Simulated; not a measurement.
**V_Cl in KCl (Fm-3m), charge −1**

How does the lattice of KCl (Fm-3m) respond to V_Cl at charge −1, and which states lie at the filling edge? The model is a cell of 54 host atoms with 1 Cl taken out.

Calculated with an electronic-structure code; plane-wave PAW DFT, PBEsol; relaxation and single points of a defect supercell at fixed charge in a uniform background.

## 1. Starting point

The cell holds 53 atoms: 27 K and 26 Cl. Its edges and angles: a = 13.243 Å, b = 13.243 Å, c = 13.243 Å, α = 60.0°, β = 60.0°, γ = 60.0°. It derives from KCl (space group Fm-3m). Nearest the centre at fractional (0.500, 0.500, 0.500): K46 at 3.12 Å, K50 at 3.12 Å, K34 at 3.12 Å, K28 at 3.12 Å, K44 at 3.12 Å, K32 at 3.12 Å, Cl16 at 4.41 Å, Cl10 at 4.41 Å. The cell carries charge −1.

Structure file:

```xyz
53
Lattice="0.0000 9.3644 9.3644 9.3644 0.0000 9.3644 9.3644 9.3644 0.0000" Properties=species:S:1:pos:R:3 pbc="T T T"
K     0.0000    0.0000    0.0000
Cl    3.1215    3.1215    3.1215
K     3.1215    3.1215    0.0000
Cl    6.2430    6.2430    3.1215
K     6.2430    6.2430    0.0000
Cl    9.3644    9.3644    3.1215
K     3.1215    0.0000    3.1215
Cl    6.2430    3.1215    6.2430
K     6.2430    3.1215    3.1215
Cl    9.3644    6.2430    6.2430
K     9.3644    6.2430    3.1215
Cl   12.4859    9.3644    6.2430
K     6.2430    0.0000    6.2430
Cl    9.3644    3.1215    9.3644
K     9.3644    3.1215    6.2430
Cl   12.4859    6.2430    9.3644
K    12.4859    6.2430    6.2430
Cl   15.6074    9.3644    9.3644
K     0.0000    3.1215    3.1215
Cl    3.1215    6.2430    6.2430
K     3.1215    6.2430    3.1215
Cl    6.2430    9.3644    6.2430
K     6.2430    9.3644    3.1215
Cl    9.3644   12.4859    6.2430
K     3.1215    3.1215    6.2430
Cl    6.2430    6.2430    9.3644
K     6.2430    6.2430    6.2430
K     9.3644    9.3644    6.2430
Cl   12.4859   12.4859    9.3644
K     6.2430    3.1215    9.3644
Cl    9.3644    6.2430   12.4859
K     9.3644    6.2430    9.3644
Cl   12.4859    9.3644   12.4859
K    12.4859    9.3644    9.3644
Cl   15.6074   12.4859   12.4859
K     0.0000    6.2430    6.2430
Cl    3.1215    9.3644    9.3644
K     3.1215    9.3644    6.2430
Cl    6.2430   12.4859    9.3644
K     6.2430   12.4859    6.2430
Cl    9.3644   15.6074    9.3644
K     3.1215    6.2430    9.3644
Cl    6.2430    9.3644   12.4859
K     6.2430    9.3644    9.3644
Cl    9.3644   12.4859   12.4859
K     9.3644   12.4859    9.3644
Cl   12.4859   15.6074   12.4859
K     6.2430    6.2430   12.4859
Cl    9.3644    9.3644   15.6074
K     9.3644    9.3644   12.4859
Cl   12.4859   12.4859   15.6074
K    12.4859   12.4859   12.4859
Cl   15.6074   15.6074   15.6074
```

The host's dielectric constants go in as inputs: 2.38 for the electrons alone, 5.25 with the ions, from a response run on this crystal (DFPT, PBEsol) at that run's own cell.

The cell's shortest repeat is 13.2 Å.

## 2. Relaxing the atoms, PBEsol

Each atom starts 0.05 Å or so off its site in a random direction: a symmetric start keeps its symmetry, and would miss off-centre moves and Jahn–Teller distortions. Forces are taken at one point at (¼, ¼, ¼). The cell holds 1 electron more than the neutral one, with a uniform background that keeps it neutral on the whole.

File qm1.relax/input.yaml:

```yaml
crystal:
  lattice:
    - [0.0, 3.12148172, 3.12148172]
    - [3.12148172, 0.0, 3.12148172]
    - [3.12148172, 3.12148172, 0.0]
  atoms:
    - { symbol: K, position: [0.0, 0.0, 0.0] }
    - { symbol: Cl, position: [0.5, 0.5, 0.5] }
  supercell: [3, 3, 3]
  defects: [{ vacancy: 27 }]
total_charge: -1
basis:
  ecutwfc: 420
  xc_grid: 2
hamiltonian:
  xc: pbesol
kpoints:
  mp_grid: { grid: [1, 1, 1], shift: [0.25, 0.25, 0.25] }
scf:
  occupations: { method: fixed }
  max_iter: 60
output:
  forces: true
  charged_corrections: { epsilon: 2.38, static_epsilon: 5.25 }
relax:
  f_tol: 0.02
  max_steps: 80
  random_displacement: { amplitude: 0.05, seed: 5286 }
checkpoint:
  write: "../qm1.relax.run"
  compress: false
  write_wavefunctions: true
  write_every: 100000
```

Command:

```
$ dft run input.yaml --threads 4 --pin off --max-ram 14131MiB --backend cpu --events-out ev --progress --plain --runs-dir out
```

Numbers of over 12 decimals in the logs are rounded to 6 here.

Log:

```text
[... repeated set-up lines and file paths are left out, and long positions are rounded to six places ...]
Engine: dft, aarch64-unknown-linux-gnu
Pseudopotentials: kind: paw
Pseudopotential: K, paw, valence charge 9, recommended cutoff 420 eV (normal), K.paw
Pseudopotential: Cl, paw, valence charge 7, recommended cutoff 420 eV (normal), Cl.paw
Functional definition: PBEsol
  exchange = pbesol_x
  correlation = pbesol_c
Crystal: 53 atoms, lattice volume = 1642.389 Å³
Basis set: ecut = 420 eV, 32143 PW (Γ), exchange–correlation on 180×180×180 points (8 copies of the dense FFT grid, shifted against one another)
Bands: 266, of which v1, the nominal top of the filled ones, is band 213 counted from 1 (212 counted from 0)
Symmetry: 1 space group operations
k-points: 1
Non-local potential: K, projectors of the file, l = 0: 3, l = 1: 2, l = 2: 2
Non-local potential: Cl, projectors of the file, l = 0: 2, l = 1: 2, l = 2: 2
PAW form: soft (Blöchl's): semilocal exchange-correlation on the pseudo side does not see the compensation charge
PAW frozen core: K, regenerated for the run's functional, and the local potential with it (the file was generated under x = pbe(κ = 0.804, μ = 0.219515), c = pbe(β = 0.066725))
PAW frozen core: Cl, regenerated for the run's functional, and the local potential with it (the file was generated under x = pbe(κ = 0.804, μ = 0.219515), c = pbe(β = 0.066725))
PAW one-centre angular grid: K, 110 points (default); XC on 64 Gauss nodes
PAW one-centre angular grid: Cl, 110 points (default); XC on 64 Gauss nodes
Initial density: superposition of atomic densities (neutral atoms scaled as one to the charged cell's electrons: chi_scale 0, normalization atom), corrected by the library's trained network
Initial wavefunctions: pseudopotential atomic-orbital guess
Functional: x = pbesol(κ = 0.804, μ = 0.123457), c = pbesol(β = 0.046)
SCF iter   1: F=—  HF=-68610.495540 eV  |F-HF|=—  |Δ(HF+E_count)|=         —  Δρ=7.62e-3  dr2=6.07e0  ethr=1.77e-3  ⟨swp⟩=9.0  Hψ=772  notcnv=0  defer=49
preconditioner: auto → Resta (q_TF=auto, 2.179 Å⁻¹)  ε∞=2.5  [insulator: Δε(μ)=1.750 eV  Ē_g=14.301 eV  n_scr=282 (ndim 8)  ℏωp=17.7 eV  f_vac=0.094  ε∞_Penn≈2.5]
SCF iter   2: F=—  HF=-68609.286812 eV  |F-HF|=—  |Δ(HF+E_count)|=    1.21e0  Δρ=3.62e-3  dr2=1.38e0  ethr=1.42e-3  ⟨swp⟩=4.0  Hψ=292  notcnv=0  defer=51
SCF iter   3: F=—  HF=-68609.065463 eV  |F-HF|=—  |Δ(HF+E_count)|=   2.21e-1  Δρ=1.48e-3  dr2=3.49e-1  ethr=3.25e-4  ⟨swp⟩=7.0  Hψ=399  notcnv=0  defer=52
SCF iter   4: F=—  HF=-68609.018541 eV  |F-HF|=—  |Δ(HF+E_count)|=   4.69e-2  Δρ=6.19e-4  dr2=1.29e-2  ethr=8.19e-5  ⟨swp⟩=4.0  Hψ=290  notcnv=0  defer=51
SCF iter   5: F=—  HF=-68609.021116 eV  |F-HF|=—  |Δ(HF+E_count)|=   2.58e-3  Δρ=1.89e-4  dr2=1.20e-3  ethr=3.02e-6  ⟨swp⟩=4.0  Hψ=226  notcnv=0  defer=51
SCF iter   6: F=—  HF=-68609.019187 eV  |F-HF|=—  |Δ(HF+E_count)|=   1.93e-3  Δρ=6.18e-5  dr2=2.42e-4  ethr=2.82e-7  ⟨swp⟩=3.0  Hψ=363  notcnv=0  defer=51
SCF iter   7: F=—  HF=-68609.019280 eV  |F-HF|=—  |Δ(HF+E_count)|=   9.30e-5  Δρ=2.08e-5  dr2=1.09e-5  ethr=5.67e-8  ⟨swp⟩=2.0  Hψ=315  notcnv=0  defer=51
SCF iter   8: F=-68609.019286 eV  HF=-68609.019286 eV  |F-HF|=4.49e-7  |Δ(HF+E_count)|=   6.59e-6  Δρ=3.81e-6  dr2=1.23e-6  ethr=2.35e-9  ⟨swp⟩=5.0  Hψ=671  notcnv=0
SCF 1 converged in 8 iterations: F = -68609.019286 eV  dr2 = 1.23e-6
  greatest PAW one-centre occupation: 0.987 electrons in one spin orbital (limit 2), on the K atom at site 33 (counted from 0), in its partial waves of l = 0
relax step   1: F+E_penalty+E_count = -68609.01928575 eV  Δ(F+E_penalty+E_count) = +0.000e0 eV  max|allowed force component| = 1.701e-1 eV/Å  Δτ_max = 0.0000 Å  (8 SCF iters, dr2 threshold 1.00e-5 eV, accepted)
[... the SCF cycles and remarks between the steps are left out from here to the last step ...]
relax step   2: F+E_penalty+E_count = -68609.14885536 eV  Δ(F+E_penalty+E_count) = -1.296e-1 eV  max|allowed force component| = 8.530e-2 eV/Å  Δτ_max = 0.0685 Å  (6 SCF iters, dr2 threshold 1.81e-6 eV, accepted)
relax step   3: F+E_penalty+E_count = -68609.17377789 eV  Δ(F+E_penalty+E_count) = -2.492e-2 eV  max|allowed force component| = 6.937e-3 eV/Å  Δτ_max = 0.0454 Å  (6 SCF iters, dr2 threshold 4.55e-7 eV, accepted)
iter 1 solved again at ethr=2.11e-11 eV; its pass at ethr=3.10e-3 eV (dr2=8.97e-8 eV) is discarded
SCF iter   1: F=—  HF=-68609.173755 eV  |F-HF|=—  |Δ(HF+E_count)|=         —  Δρ=2.03e-6  dr2=8.59e-8  ethr=2.11e-11  ⟨swp⟩=1.0  Hψ=711  notcnv=0  defer=51
SCF iter   2: F=-68609.173778 eV  HF=-68609.173778 eV  |F-HF|=2.81e-8  |Δ(HF+E_count)|=   2.25e-5  Δρ=8.30e-7  dr2=1.64e-8  ethr=2.02e-11  ⟨swp⟩=4.0  Hψ=670  notcnv=0
SCF 4 converged in 2 iterations: F = -68609.173778 eV  dr2 = 1.64e-8
relax step   4: F+E_penalty+E_count = -68609.17377792 eV  Δ(F+E_penalty+E_count) = -3.050e-8 eV  max|allowed force component| = 6.934e-3 eV/Å  Δτ_max = 0.0000 Å  (2 SCF iters, accepted)
NSCF: frozen V_eff on 1 k-points
the search or the solves at the SCF's close seem to have found levels that the self-consistency loop had missed (the run counts 1). By its estimate they hold under 1e-12 electrons; where the run keeps them, the occupations were computed again with them
SCF converged after 2 iterations
Free energy (F): -68609.173778 eV
Harris-Foulkes:  -68609.173778 eV  (|F-HF|=2.81e-8)
Internal energy: -68609.173778 eV  (E = F + TS)
E sigma→0 (E₀):  -68609.173778 eV
Fermi energy:    5.505499 eV
--- Per-component energies (eV) ---
  E_band       = -3512.957816
  E_kinetic    = 11061.750134
  E_local      = -22455.572084  (includes V_loc(G=0)·N_el)
  E_nonlocal   = 1119.324216
  E_hartree    = 7543.629719
  E_xc         = -6379.799432
  E_vxc        = -7601.536508  (∫ρ·V_xc dr)
  E_paw        = -37256.636619  (= ΣΔE_a)
  E_vpaw       = -724.184115  (= ΣTr[D̂ρ^β])
  E_aug_tail   = 0.002350  (compensation charges beyond the density's cutoff)
  E_ewald      = -22246.824197
  E_core_change = 4.952134  (= ΣΔE_core)
  E_smearing   = -0.000000  (= −TS)
  E_closure    = 0.000000  (closes the sum)
  E_deformation_potential = -10.031105  (in the stress; not in F)
  Σ components = -68609.173778   (vs F -68609.173778, Δ=0.00e0)
--- Forces (eV/Å), atoms counted from 1 ---
  atom   1  K     -0.00122908    -0.00254884    -0.00346625
  atom   2  Cl    -0.00048121     0.00349821     0.00542472
  [... 9 atoms left out ...]
  atom  12  Cl    -0.00268383    -0.00014156     0.00347891
  [... 3 atoms left out ...]
  atom  16  Cl    -0.00350044     0.00044728     0.00163475
  [... 11 atoms left out ...]
  atom  28  K      0.00019901     0.00026680    -0.00039655
  atom  29  Cl    -0.00491492    -0.00371317    -0.00078047
  [... 1 atom left out ...]
  atom  31  Cl    -0.00024078     0.00049253    -0.00318226
  atom  32  K      0.00108159    -0.00038716    -0.00031065
  [... 1 atom left out ...]
  atom  34  K      0.00169164     0.00019045    -0.00129273
  [... 9 atoms left out ...]
  atom  44  K     -0.00072913     0.00079491    -0.00144886
  [... 1 atom left out ...]
  atom  46  K     -0.00092074     0.00213292     0.00090387
  [... 3 atoms left out ...]
  atom  50  K     -0.00137188    -0.00071974     0.00096294
  [... 3 atoms left out ...]
  max |Σ_I F_I| component: 1.12e-5 eV/Å
--- Charged-cell corrections in eV (Makov–Payne, q = -1.000 e, ε = 5.250) ---
  F (periodic)     = -68609.173778  (uncorrected; the corrections below are reported, never added to it)
  E_corr1          = +0.335720  (monopole, q²α_M/2εL)
  F Makov-Payne    = -68608.838058  (F + E_corr1; no measured alignment; for a localised charge, not one spread in a band: unchecked)
  no potential alignment in this run, which stands beside a crystal: run the host's input off dft write-host-input, and read the two finished runs by dft place-levels (neither reads a slab, a wire or a sheet, whose cell leaves a vacuum)
--- Band table (eV) ---
  k-point 0: bands = ["-26.2009", "-26.1890", "-26.1866", "-26.1837", [... 258 left out ...] "9.1992", "9.2226", "9.2231", "9.4313"]
--- Relaxed structure (4 steps of the walk, 4 accepted, 0 SCFs on fresh bases) ---
  F+E_penalty+E_count = -68609.17377792 eV   max|allowed force component| = 6.934e-3 eV/Å
  atoms:
    - { symbol: K, position: [0.000122, 3.435125975953921e-5, -0.000240] }
    - { symbol: Cl, position: [0.166118, 0.166676, 0.166586] }
    [... 9 atoms left out ...]
    - { symbol: Cl, position: [0.162851, 0.499961, 0.836664] }
    [... 3 atoms left out ...]
    - { symbol: Cl, position: [0.162893, 0.836710, 0.499938] }
    [... 11 atoms left out ...]
    - { symbol: K, position: [0.334904, 0.335198, 0.664524] }
    - { symbol: Cl, position: [0.499724, 0.500189, 0.836839] }
    [... 1 atom left out ...]
    - { symbol: Cl, position: [0.499815, 0.836756, 0.163151] }
    - { symbol: K, position: [0.335099, 0.664618, 0.334938] }
    [... 1 atom left out ...]
    - { symbol: K, position: [0.335175, 0.664727, 0.664426] }
    [... 9 atoms left out ...]
    - { symbol: K, position: [0.664475, 0.335348, 0.334887] }
    [... 1 atom left out ...]
    - { symbol: K, position: [0.664478, 0.335226, 0.664694] }
    [... 3 atoms left out ...]
    - { symbol: K, position: [0.664662, 0.664811, 0.335136] }
    [... 3 atoms left out ...]
```

Wall time 75 s (4 threads of Arm Neoverse V1, shared host); peak memory 2.5 GiB.

Step by step:

```tsv
step	energy less that of the first step (eV)	largest force component (eV/Å)
1	0.0000	0.1701
2	-0.1296	0.0853
3	-0.1545	0.0069
4	-0.1545	0.0069
```

The atoms that moved most (Å, from the sites as typed, ahead of the random displacement, the mean shift of all atoms taken out):

```tsv
atom	dx	dy	dz	length
Cl22	-0.034	-0.003	-0.037	0.051
Cl26	-0.037	-0.034	0.000	0.050
Cl29	0.036	0.035	0.002	0.050
Cl10	-0.002	-0.035	-0.034	0.049
Cl45	0.003	0.036	0.032	0.048
Cl33	0.032	0.000	0.035	0.048
Cl24	0.000	0.035	-0.032	0.047
Cl12	0.033	0.000	-0.034	0.047
```

The largest force component ends at 0.0069 eV/Å, within the tolerance of 0.02 eV/Å. The energy fell by 0.15 eV, counted from the randomly displaced start.

Neighbours of the ideal centre at the end:

```tsv
atom	distance (Å)
K34	3.082
K46	3.083
K50	3.085
K44	3.088
K28	3.089
K32	3.090
Cl45	4.457
Cl33	4.459
Cl39	4.459
Cl29	4.460
Cl31	4.460
Cl24	4.460
Cl43	4.461
Cl12	4.462
Cl16	4.462
Cl22	4.468
```

[end of part 1 of 2]

[Logs are printed without paths, hosts, clocks, repeated set-up lines and the standing remarks that a program may print on its own settings, such as how far it seeks lower states.]

[Hosts, paths, dates, database ids (printed as entryN), source tags and the programs' standing remarks are cut or masked in the printed files.]

[A defect's name tells the site on which it was built; relaxed atoms can leave that site.]

[For some hosts the program warned that the k-mesh of the response run may be too coarse for force constants and the static dielectric constant; such warnings are not shown here.]
